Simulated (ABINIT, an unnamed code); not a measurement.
# Rb3Sb (Fm-3m): G0W0 on several meshes in ABINIT

How does the mesh move the gap of Rb3Sb (Fm-3m)?

Main program and level: ABINIT 10.8.3; LDA and many-body steps on it, plane waves.

This is a report of a sequence of runs, with most program output left out.

### 1. The starting structure

The structure is cubic, space group Fm-3m (No. 225). The conventional cell has a = 8.863 Å, b = 8.863 Å, c = 8.863 Å, α = 90.00°, β = 90.00°, γ = 90.00°. Nearest to Rb lie 8 Rb at 3.84 Å. Nearest to Rb lie 4 Sb at 3.84 Å and 4 Rb at 3.84 Å. Sb has 8 Rb at 3.84 Å nearest. Farther neighbours are not listed.

The cell and positions are those that the Materials Project relaxed with its own functionals (PBE, PBE+U or r2SCAN), kept fixed. Spin-orbit coupling is left out unless a step names it.

### 2. Empty states on the mesh, 2×2×2 mesh, 337 bands

This step: ABINIT 10.8.3; DFT, LDA, plane waves, norm-conserving pseudopotentials.

The sums over transitions need many empty states on a uniform mesh; this step solves for them.

The input, run.abi:

```
acell 3*1.0 Angstrom
rprim 
  -0.000000000000 4.431586290100 4.431586290100
  4.431586290100 -0.000000000000 4.431586290100
  4.431586290100 4.431586290100 -0.000000000000
ntypat 2
znucl 37 51
natom 4
typat 1 1 1 2
xred 
  0.000000000000 -0.000000000000 0.000000000000
  0.750000000000 0.750000000000 0.750000000000
  0.250000000000 0.250000000000 0.250000000000
  0.500000000000 0.500000000000 0.500000000000
pp_dirpath "pseudos"
pseudos "Rb.upf, Sb.upf"
ecut 40
ngkpt 2 2 2
nshiftk 1
shiftk 0 0 0
kptopt 1
chksymbreak 0
iscf -2
irdden 1
istwfk *1
nband 337
nbdbuf 30
tolwfr 1e-09
nstep 60
prtvol 0
indata_prefix "in"
outdata_prefix "out"
tmpdata_prefix "tmp"
```

The run is started by

```sh
$ OMP_NUM_THREADS=1 mpirun -n 3 abinit run.abi > log
```

Wall time 9 min (3 MPI ranks of Intel Xeon Platinum 8259CL at 2.50GHz (Skylake/Cascade Lake), shared host); peak memory 0.61 GiB; 27 min of CPU time.

Numbers from this step:

| Quantity | Value |
| --- | --- |
| gap | 0.2743 eV |
| k of the valence top | 0.5, 0.5, 0 |
| k of the conduction bottom | 0, 0, 0 |
| least direct gap | 0.4400 eV |
| k points computed | 3 |
| lowest point of the top converged band, above the valence top | 72.6272 eV |

On this mesh the gap is 0.274 eV.

The density comes from a self-consistent run that is not shown.

### 3. Screening, 2×2×2 mesh, 140 bands, screening to 114.3 eV

The RPA dielectric matrix is built and inverted for each q.

This step: RPA screening on LDA, plane waves, norm-conserving pseudopotentials.

Edit run.abi of step 2 so:

```diff
@@ -22,10 +22,11 @@
 chksymbreak 0
-iscf -2
-irdden 1
 istwfk *1
-nband 337
-nbdbuf 30
-tolwfr 1e-09
-nstep 60
-prtvol 0
+occopt 1
+irdwfk 1
+optdriver 3
+nband 140
+ecuteps 4.2
+inclvkb 2
+awtr 1
+symchi 1
 indata_prefix "in"
```

The run is started by

```sh
$ OMP_NUM_THREADS=1 mpirun -n 4 abinit run.abi > log
```

Elapsed: 49 s, on 4 MPI ranks; peak memory 1.8 GiB.

This step gave:

```yaml
eps_infinity_with_local_fields_on_this_mesh_along_the_program_s_q_direction: 114.3
the_same_without_local_fields: 135.9
plasma_frequency: 19.90 eV
plane_waves_in_the_screening_matrix: 531
```

Local fields lower ε∞ by 16 %. The value itself is an artefact of the mesh, where one narrow direct gap carries too much weight.

### 4. 2×2×2

The self-energy is evaluated for the states that the input lists, and the levels follow from it, in one-shot runs by the linearised quasiparticle equation.

This step: G0W0 on LDA, plane waves, norm-conserving pseudopotentials.

Edit run.abi of step 3 so:

```diff
@@ -25,8 +25,17 @@
 irdwfk 1
-optdriver 3
+optdriver 4
 nband 140
+gwcalctyp 0
+ecutsigx 40
+symsigma 1
+nkptgw 2
+kptgw 
+  0.5000000000 0.5000000000 0.0000000000
+  0.0000000000 0.0000000000 0.0000000000
+bdgw 
+  24 27
+  23 28
 ecuteps 4.2
-inclvkb 2
-awtr 1
-symchi 1
+irdscr 1
+ppmodel 1
 indata_prefix "in"
```

It took 30 s on 4 MPI ranks; peak memory 2.1 GiB.

This step gave:

```yaml
g0w0_gap_on_the_points_computed: 0.899 eV
starting_gap_on_the_mesh: 0.2743 eV
k_of_the_valence_top: 0.5, 0.5, 0
k_of_the_conduction_bottom: 0, 0, 0
z_at_the_valence_top: 0.767
z_at_the_conduction_bottom: 0.794
least_direct_g0w0_gap_on_the_computed_points: 1.050 eV
```

The gap on the mesh goes from 0.27 eV to 0.90 eV, a correction of +0.62 eV.

### 5. Empty states on the mesh, 4×4×4 mesh, 154 bands

This step: DFT, LDA, plane waves, norm-conserving pseudopotentials.

Edit run.abi of step 4 so:

```diff
@@ -17,3 +17,3 @@
 ecut 40
-ngkpt 2 2 2
+ngkpt 4 4 4
 nshiftk 1
@@ -22,20 +22,10 @@
 chksymbreak 0
+iscf -2
+irdden 1
 istwfk *1
-occopt 1
-irdwfk 1
-optdriver 4
-nband 140
-gwcalctyp 0
-ecutsigx 40
-symsigma 1
-nkptgw 2
-kptgw 
-  0.5000000000 0.5000000000 0.0000000000
-  0.0000000000 0.0000000000 0.0000000000
-bdgw 
-  24 27
-  23 28
-ecuteps 4.2
-irdscr 1
-ppmodel 1
+nband 154
+nbdbuf 14
+tolwfr 1e-09
+nstep 60
+prtvol 0
 indata_prefix "in"
```

It took 4.9 min on 4 MPI ranks; peak memory 0.71 GiB.

Numbers from this step:

* gap: 0.2743 eV
* k of the valence top: 0.5, 0.5, 0
* k of the conduction bottom: 0, 0, 0
* least direct gap: 0.4400 eV
* k points computed: 8
* lowest point of the top converged band, above the valence top: 36.89 eV

On this mesh the gap is 0.274 eV.

### 6. Screening, 4×4×4 mesh, 140 bands, screening to 114.3 eV

This step: RPA screening on LDA, plane waves, norm-conserving pseudopotentials.

Edit run.abi of step 5 so:

```diff
@@ -22,10 +22,11 @@
 chksymbreak 0
-iscf -2
-irdden 1
 istwfk *1
-nband 154
-nbdbuf 14
-tolwfr 1e-09
-nstep 60
-prtvol 0
+occopt 1
+irdwfk 1
+optdriver 3
+nband 140
+ecuteps 4.2
+inclvkb 2
+awtr 1
+symchi 1
 indata_prefix "in"
```

It took 8.3 min on 4 MPI ranks; peak memory 3.6 GiB.

Numbers from this step:

```yaml
eps_infinity_with_local_fields_on_this_mesh_along_the_program_s_q_direction: 21.30
the_same_without_local_fields: 24.11
plasma_frequency: 19.90 eV
plane_waves_in_the_screening_matrix: 531
```

### 7. 4×4×4

This step: G0W0 on LDA, plane waves, norm-conserving pseudopotentials.

Edit run.abi of step 6 so:

```diff
@@ -25,8 +25,17 @@
 irdwfk 1
-optdriver 3
+optdriver 4
 nband 140
+gwcalctyp 0
+ecutsigx 40
+symsigma 1
+nkptgw 2
+kptgw 
+  0.5000000000 0.5000000000 0.0000000000
+  0.0000000000 0.0000000000 0.0000000000
+bdgw 
+  24 27
+  23 28
 ecuteps 4.2
-inclvkb 2
-awtr 1
-symchi 1
+irdscr 1
+ppmodel 1
 indata_prefix "in"
```

Run time: 79 s. Hardware: 4 MPI ranks; peak memory 3.6 GiB.

This step gave:

- G0W0 gap on the points computed: 0.8830 eV
- starting gap on the mesh: 0.2743 eV
- k of the valence top: 0.5, 0.5, 0
- k of the conduction bottom: 0, 0, 0
- Z at the valence top: 0.752
- Z at the conduction bottom: 0.789
- least direct G0W0 gap on the computed points: 1.023 eV

Against G0W0 in ABINIT (2×2×2 mesh, 140 bands, screening to 114.3 eV, Godby-Needs plasmon pole), the gap moves by −0.016 eV.

### 8. Side by side

Times are wall times on 4 MPI ranks of Intel Xeon Platinum 8259CL at 2.50GHz (Skylake/Cascade Lake), shared host, good to a factor of about two. A run's time includes the screening step that it read.

| run | mesh | bands | screening cutoff (eV) | DFT gap (eV) | gap on the mesh (eV) | direct (eV) | ε∞ used | time |
| --- | --- | --- | --- | --- | --- | --- | --- | --- |
| 2×2×2 | 2×2×2 | 140 | 114.3 | 0.274 | 0.899 | 1.050 | 114.28 | 79 s |
| 4×4×4 | 4×4×4 | 140 | 114.3 | 0.274 | 0.883 | 1.023 | 21.30 | 9.6 min |

### 9. Summary of results

```yaml
2x2x2: 0.899 eV
4x4x4: 0.883 eV
known_limits: not at the basis limit; screening runs away on this mesh; no spin-orbit coupling; coarse k mesh
```

What this shows: 4×4×4: −0.016 eV against 2×2×2. Bands and cutoff are finite, so the gap is not at the basis limit. The miss can reach some tenths of an eV and take either sign; the mesh is an error of its own. In the G0W0 runs levels were corrected at 2 k points alone, so a gap called «on the mesh» is the least over those, and an edge elsewhere would be missed. The 2×2×2 mesh is coarse for this cell, which bears on the long-range parts of exchange and screening. For the LDA start: On this mesh the RPA ε∞ passes 90, more than nearly any semiconductor shows; a coarse mesh does this where one point with a narrow direct gap carries much weight. The screening is then too strong, and the G0W0 gap should not be taken as the material's. The many-body steps are scalar-relativistic: spin-orbit coupling is not in them.

[Paths, hosts, dates, memory and timing lines, banners, echoed tables and standing remarks are left out of the program output.]

[Logs are printed without paths, hosts, clocks, repeated set-up lines and the standing remarks that a program may print on its own settings, such as how far it seeks lower states.]

[Runs of the session that timed out or met a known fault of the program may be left out.]

[Hosts, paths, dates, database ids (printed as entryN), source tags and the programs' standing remarks are cut or masked in the printed files.]

[G0W0 gaps are taken among the corrected bands and points alone; a level outside them can change the order at an edge.]

[Where the unnamed code stands beside ABINIT at settings called matched, ABINIT's density can come from a denser mesh and the files from another edition; pairs whose starting gaps differed by over 0.03 eV were left out, so agreement reads better than it is.]
